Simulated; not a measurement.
# CeO2 (Fm-3m): a sound gap and some common mistakes, part 2 of 2

How do typical input mistakes show in the output? The test case is CeO2 (Fm-3m).

DFT, PBE, plane waves, PAW; PAW set soft_1.

So far. Step 2 (The sound run: PBE bands): The gap is indirect, with the least direct gap 0.10 eV higher. The pressure of 6 GPa says that this functional would expand the cell; it is kept.

## Step 6: Faulty input 4

File input.yaml:

```yaml
crystal:
  lattice:
    - [0.0, 5.1091579703, 5.1091579703]
    - [5.1091579703, 0.0, 5.1091579703]
    - [5.1091579703, 5.1091579703, 0.0]
  atoms:
    - { symbol: Ce, position: [0.0, 0.0, 0.0] }
    - { symbol: O, position: [0.25, 0.25, 0.25] }
    - { symbol: O, position: [0.75, 0.75, 0.75] }
kpoints:
  mp_grid: { grid: [2, 2, 2] }
hamiltonian:
  xc: pbe
  pseudopotentials: { kind: paw, paw: { folder: soft_1 } }
scf:
  occupations: { method: fermi_dirac, width: 0.1 }
  n_extra_bands: 5
  max_iter: 50
output:
  eigenvalues: true
  forces: true
  stress: true
```

Launch:

```bash
dft run input.yaml --threads 3 --pin off --max-ram 92160MiB --backend cuda --events-out ev --progress --plain --runs-dir out --devices 1 --max-vram 13GiB
```

Numbers of over 12 decimals in the logs are rounded to 6 here.

Log:

```text
scf.n_extra_bands = 5 over 12 filled bands (N_el = 24.0): the run solves 17 bands
GPUs: using 1 of 1 available (devices: 1).
Engine: dft, x86_64-unknown-linux-gnu
Pseudopotentials: kind: paw
Pseudopotential: Ce, paw, valence charge 12, recommended cutoff 420 eV (normal), soft_1/Ce.paw
Pseudopotential: O, paw, valence charge 6, recommended cutoff 420 eV (normal), soft_1/O.paw
Functional definition: PBE
  parameter kappa = 0.804
  parameter beta = 0.066725
  exchange = pbe_x(kappa = kappa, mu = beta*pi^2/3)
  correlation = pbe_c(beta = beta)
device memory: the entry about to start is reckoned to put 2.9 GiB on a device that reports 67.1 GiB free (of which the cap on the GPU budget leaves the run 13.0 GiB)
GPU FFT provider: cuFFT
GPU libraries: cuBLAS 13.8.2, cuFFT 12.4.0, cuSOLVER 12.3.4
Crystal: 3 atoms, lattice volume = 266.734 Å³
Basis set: ecut = 420 eV, 5161 PW (Γ), exchange–correlation on 100×100×100 points (8 copies of the dense FFT grid, shifted against one another)
Bands: 17, of which v1, the nominal top of the filled ones, is band 12 counted from 1 (11 counted from 0)
Symmetry: 48 space group operations
Space group: Fm-3m (ITA 225), of the structure as read, at distance tolerance 6.4e-5 Å
k-points: 3 of 8
Non-local potential: Ce, projectors of the file, l = 0: 3, l = 1: 2, l = 2: 2, l = 3: 3
Non-local potential: O, projectors of the file, l = 0: 2, l = 1: 2, l = 2: 1
PAW form: soft (Blöchl's): semilocal exchange-correlation on the pseudo side does not see the compensation charge
PAW one-centre angular grid: Ce, 590 points (default); XC on 64 Gauss nodes
PAW one-centre angular grid: O, 110 points (default); XC on 64 Gauss nodes
Initial density: superposition of atomic densities (chi_scale 0.1, normalization cell), built separately for each of the 3 bonded fragments (scf.initial_density.interfragment_charge_transfer: auto; true builds it for the cell as a whole; a typed value also counts as a typed key of the start: scf.initial_density.chi_scale says what that changes, if anything)
Initial wavefunctions: pseudopotential atomic-orbital guess
GPU buffer pool allocated for 125000 grid points (all kernels)
GPU transforms: local potential and band sums: pruned to the plane-wave sphere, on 50×50×50
Functional: x = pbe(κ = 0.804, μ = 0.219515), c = pbe(β = 0.066725)
SCF iter   1: F=—  HF=-7710.411541 eV  |F-HF|=—  |Δ(HF+E_count)|=         —  Δρ=1.18e-1  dr2=7.66e1  ethr=3.10e-3  ⟨swp⟩=4.0  Hψ=174  notcnv=0
preconditioner: auto → Resta (q_TF=auto, 1.826 Å⁻¹)  ε∞=5.9  [insulator: Δε(μ)=3.534 eV  Ē_g=3.565 eV  σ=0.100 eV  W_gap=1.00  n_scr=26 (ndim 8)  ℏωp=7.9 eV  f_vac=0.300  D(μ)=0.00/eV (n_scr^D=0)  ε∞_Penn≈5.9]
SCF iter   2: F=—  HF=-7811.727321 eV  |F-HF|=—  |Δ(HF+E_count)|=    1.01e2  Δρ=5.99e-1  dr2=1.43e3  ethr=3.10e-3  ⟨swp⟩=5.0  Hψ=189  notcnv=0  recentre
preconditioner: auto → LDOS  [insulator: Δε(μ)=7.085 eV  Ē_g=7.914 eV  σ=0.100 eV  W_gap=0.86  n_scr=26 (ndim 8)  ℏωp=9.1 eV  f_vac=0.391  D(μ)=17.14/eV (n_scr^D=168)  ε∞_Penn≈2.3  β→1.0]
SCF iter   3: F=—  HF=-7703.844833 eV  |F-HF|=—  |Δ(HF+E_count)|=    1.08e2  Δρ=8.50e-2  dr2=4.74e1  ethr=3.10e-3  ⟨swp⟩=5.0  Hψ=255  notcnv=0
SCF iter   4: F=—  HF=-7710.447209 eV  |F-HF|=—  |Δ(HF+E_count)|=    6.60e0  Δρ=5.27e-1  dr2=1.21e3  ethr=3.10e-3  ⟨swp⟩=3.0  Hψ=127  notcnv=0  recentre
SCF iter   5: F=—  HF=-7701.503396 eV  |F-HF|=—  |Δ(HF+E_count)|=    8.94e0  Δρ=8.16e-2  dr2=4.00e1  ethr=3.10e-3  ⟨swp⟩=2.7  Hψ=126  notcnv=0
SCF iter   6: F=—  HF=-7700.410056 eV  |F-HF|=—  |Δ(HF+E_count)|=    1.09e0  Δρ=8.79e-2  dr2=3.44e1  ethr=3.10e-3  ⟨swp⟩=3.7  Hψ=158  notcnv=0
SCF iter   7: F=—  HF=-7700.971518 eV  |F-HF|=—  |Δ(HF+E_count)|=   5.61e-1  Δρ=9.20e-2  dr2=3.94e1  ethr=3.10e-3  ⟨swp⟩=1.7  Hψ=81  notcnv=0
SCF iter   8: F=—  HF=-7703.012912 eV  |F-HF|=—  |Δ(HF+E_count)|=    2.04e0  Δρ=1.85e-1  dr2=1.79e2  ethr=3.10e-3  ⟨swp⟩=5.7  Hψ=296  notcnv=0  recentre
SCF iter   9: F=—  HF=-7700.113450 eV  |F-HF|=—  |Δ(HF+E_count)|=    2.90e0  Δρ=7.36e-2  dr2=1.61e1  ethr=3.10e-3  ⟨swp⟩=3.3  Hψ=123  notcnv=0
SCF iter  10: F=—  HF=-7699.923222 eV  |F-HF|=—  |Δ(HF+E_count)|=   1.90e-1  Δρ=8.37e-2  dr2=3.29e1  ethr=3.10e-3  ⟨swp⟩=3.3  Hψ=116  notcnv=0
[...]
SCF iter  41: F=—  HF=-7698.610149 eV  |F-HF|=—  |Δ(HF+E_count)|=   7.31e-5  Δρ=1.70e-3  dr2=5.88e-3  ethr=3.25e-7  ⟨swp⟩=2.7  Hψ=86  notcnv=0
SCF iter  42: F=—  HF=-7698.610237 eV  |F-HF|=—  |Δ(HF+E_count)|=   8.77e-5  Δρ=1.72e-3  dr2=6.54e-3  ethr=3.25e-7  ⟨swp⟩=3.0  Hψ=78  notcnv=0
[...]
SCF iter  47: F=—  HF=-7698.610125 eV  |F-HF|=—  |Δ(HF+E_count)|=   6.78e-5  Δρ=1.42e-3  dr2=2.93e-3  ethr=3.25e-7  ⟨swp⟩=2.0  Hψ=58  notcnv=0
SCF iter  48: F=—  HF=-7698.610909 eV  |F-HF|=—  |Δ(HF+E_count)|=   7.84e-4  Δρ=1.77e-3  dr2=4.24e-3  ethr=3.25e-7  ⟨swp⟩=5.7  Hψ=300  notcnv=0
SCF iter  49: F=—  HF=-7698.610825 eV  |F-HF|=—  |Δ(HF+E_count)|=   8.43e-5  Δρ=1.40e-3  dr2=1.98e-3  ethr=3.25e-7  ⟨swp⟩=1.7  Hψ=219  notcnv=0
SCF iter  50: F=—  HF=-7698.610576 eV  |F-HF|=—  |Δ(HF+E_count)|=   2.48e-4  Δρ=1.13e-3  dr2=1.45e-3  ethr=3.25e-7  ⟨swp⟩=2.0  Hψ=253  notcnv=0
Error: did not converge after 50 iterations: onsite_residual = 2.47e-3 (threshold 1.00e-7), under the density mixer `msr1`, which `scf.mixing.algorithm: auto` chose by the deck's other keys (type `scf.mixing.algorithm: msr1` to keep it); the highest band holds charge, and too few bands can keep an SCF from converging: raise `scf.n_extra_bands` (try 22 bands in all); raise `scf.max_iter`, which need not help a stalled [...]
```

The job ended after 9.7 s (1 × NVIDIA H100 80GB HBM3 (shared by 6 runs) with 3 threads of AMD EPYC 7R13 (Zen 3), shared host; peak memory 0.88 GiB).

Question: What is wrong here?

Residual by cycle:

cycle, log10 residual and a bar from the least value:
```
        1        1.9 ##############################
        5        1.6 #############################
       10        1.5 ############################
       14        1.2 ##########################
       19        0.0 ####################
       23       -1.2 ###############
       28       -3.6 ###
       32       -3.6 ###
       37       -4.1 
       41       -2.2 #########
       46       -2.4 #########
       50       -2.8 ######
```

No converged result was reached; the numbers in the log don't describe the system.

After 50 cycles the residual stands at 0.0015, against 0.0014 at cycle 26 and a least value of 7.8e-5. The cap of 50 cycles in the input ended the loop.

The program's message: “Error: did not converge after 50 iterations: onsite_residual = 2.47e-3 (threshold 1.00e-7), under the density mixer `msr1`, which `scf.mixing.algorithm: auto` chose by the deck's other keys (type `scf …”

The fault: lattice typed in bohr. The numbers were read as ångström, so the cell is 1.89 times too long in every direction and the atoms are nearly free.

## Step 7: What came out

```
sound run              : gap 1.96 eV
a charged cell         : converged, gap -0.41 eV
cutoff far too low     : converged, gap 1.80 eV
too few SCF iterations : not converged
lattice typed in bohr  : not converged
```

**Reading.** 2 of the 4 faulty inputs ran to the end and printed a gap: a normal exit is no proof of a sound input, and warnings, forces and pressure in the log are worth a look.

[Paths, hosts, dates, memory and timing lines, banners, echoed tables and standing remarks are left out of the program output.]

[Logs are printed without paths, hosts, clocks, repeated set-up lines and the standing remarks that a program may print on its own settings, such as how far it seeks lower states.]

[Runs of the session that timed out or met a known fault of the program may be left out.]

[Cells called generated may have been cut or substituted from an entry of the Crystallography Open Database or the Materials Project.]

[Hosts, paths, dates, database ids (printed as entryN), source tags and the programs' standing remarks are cut or masked in the printed files.]
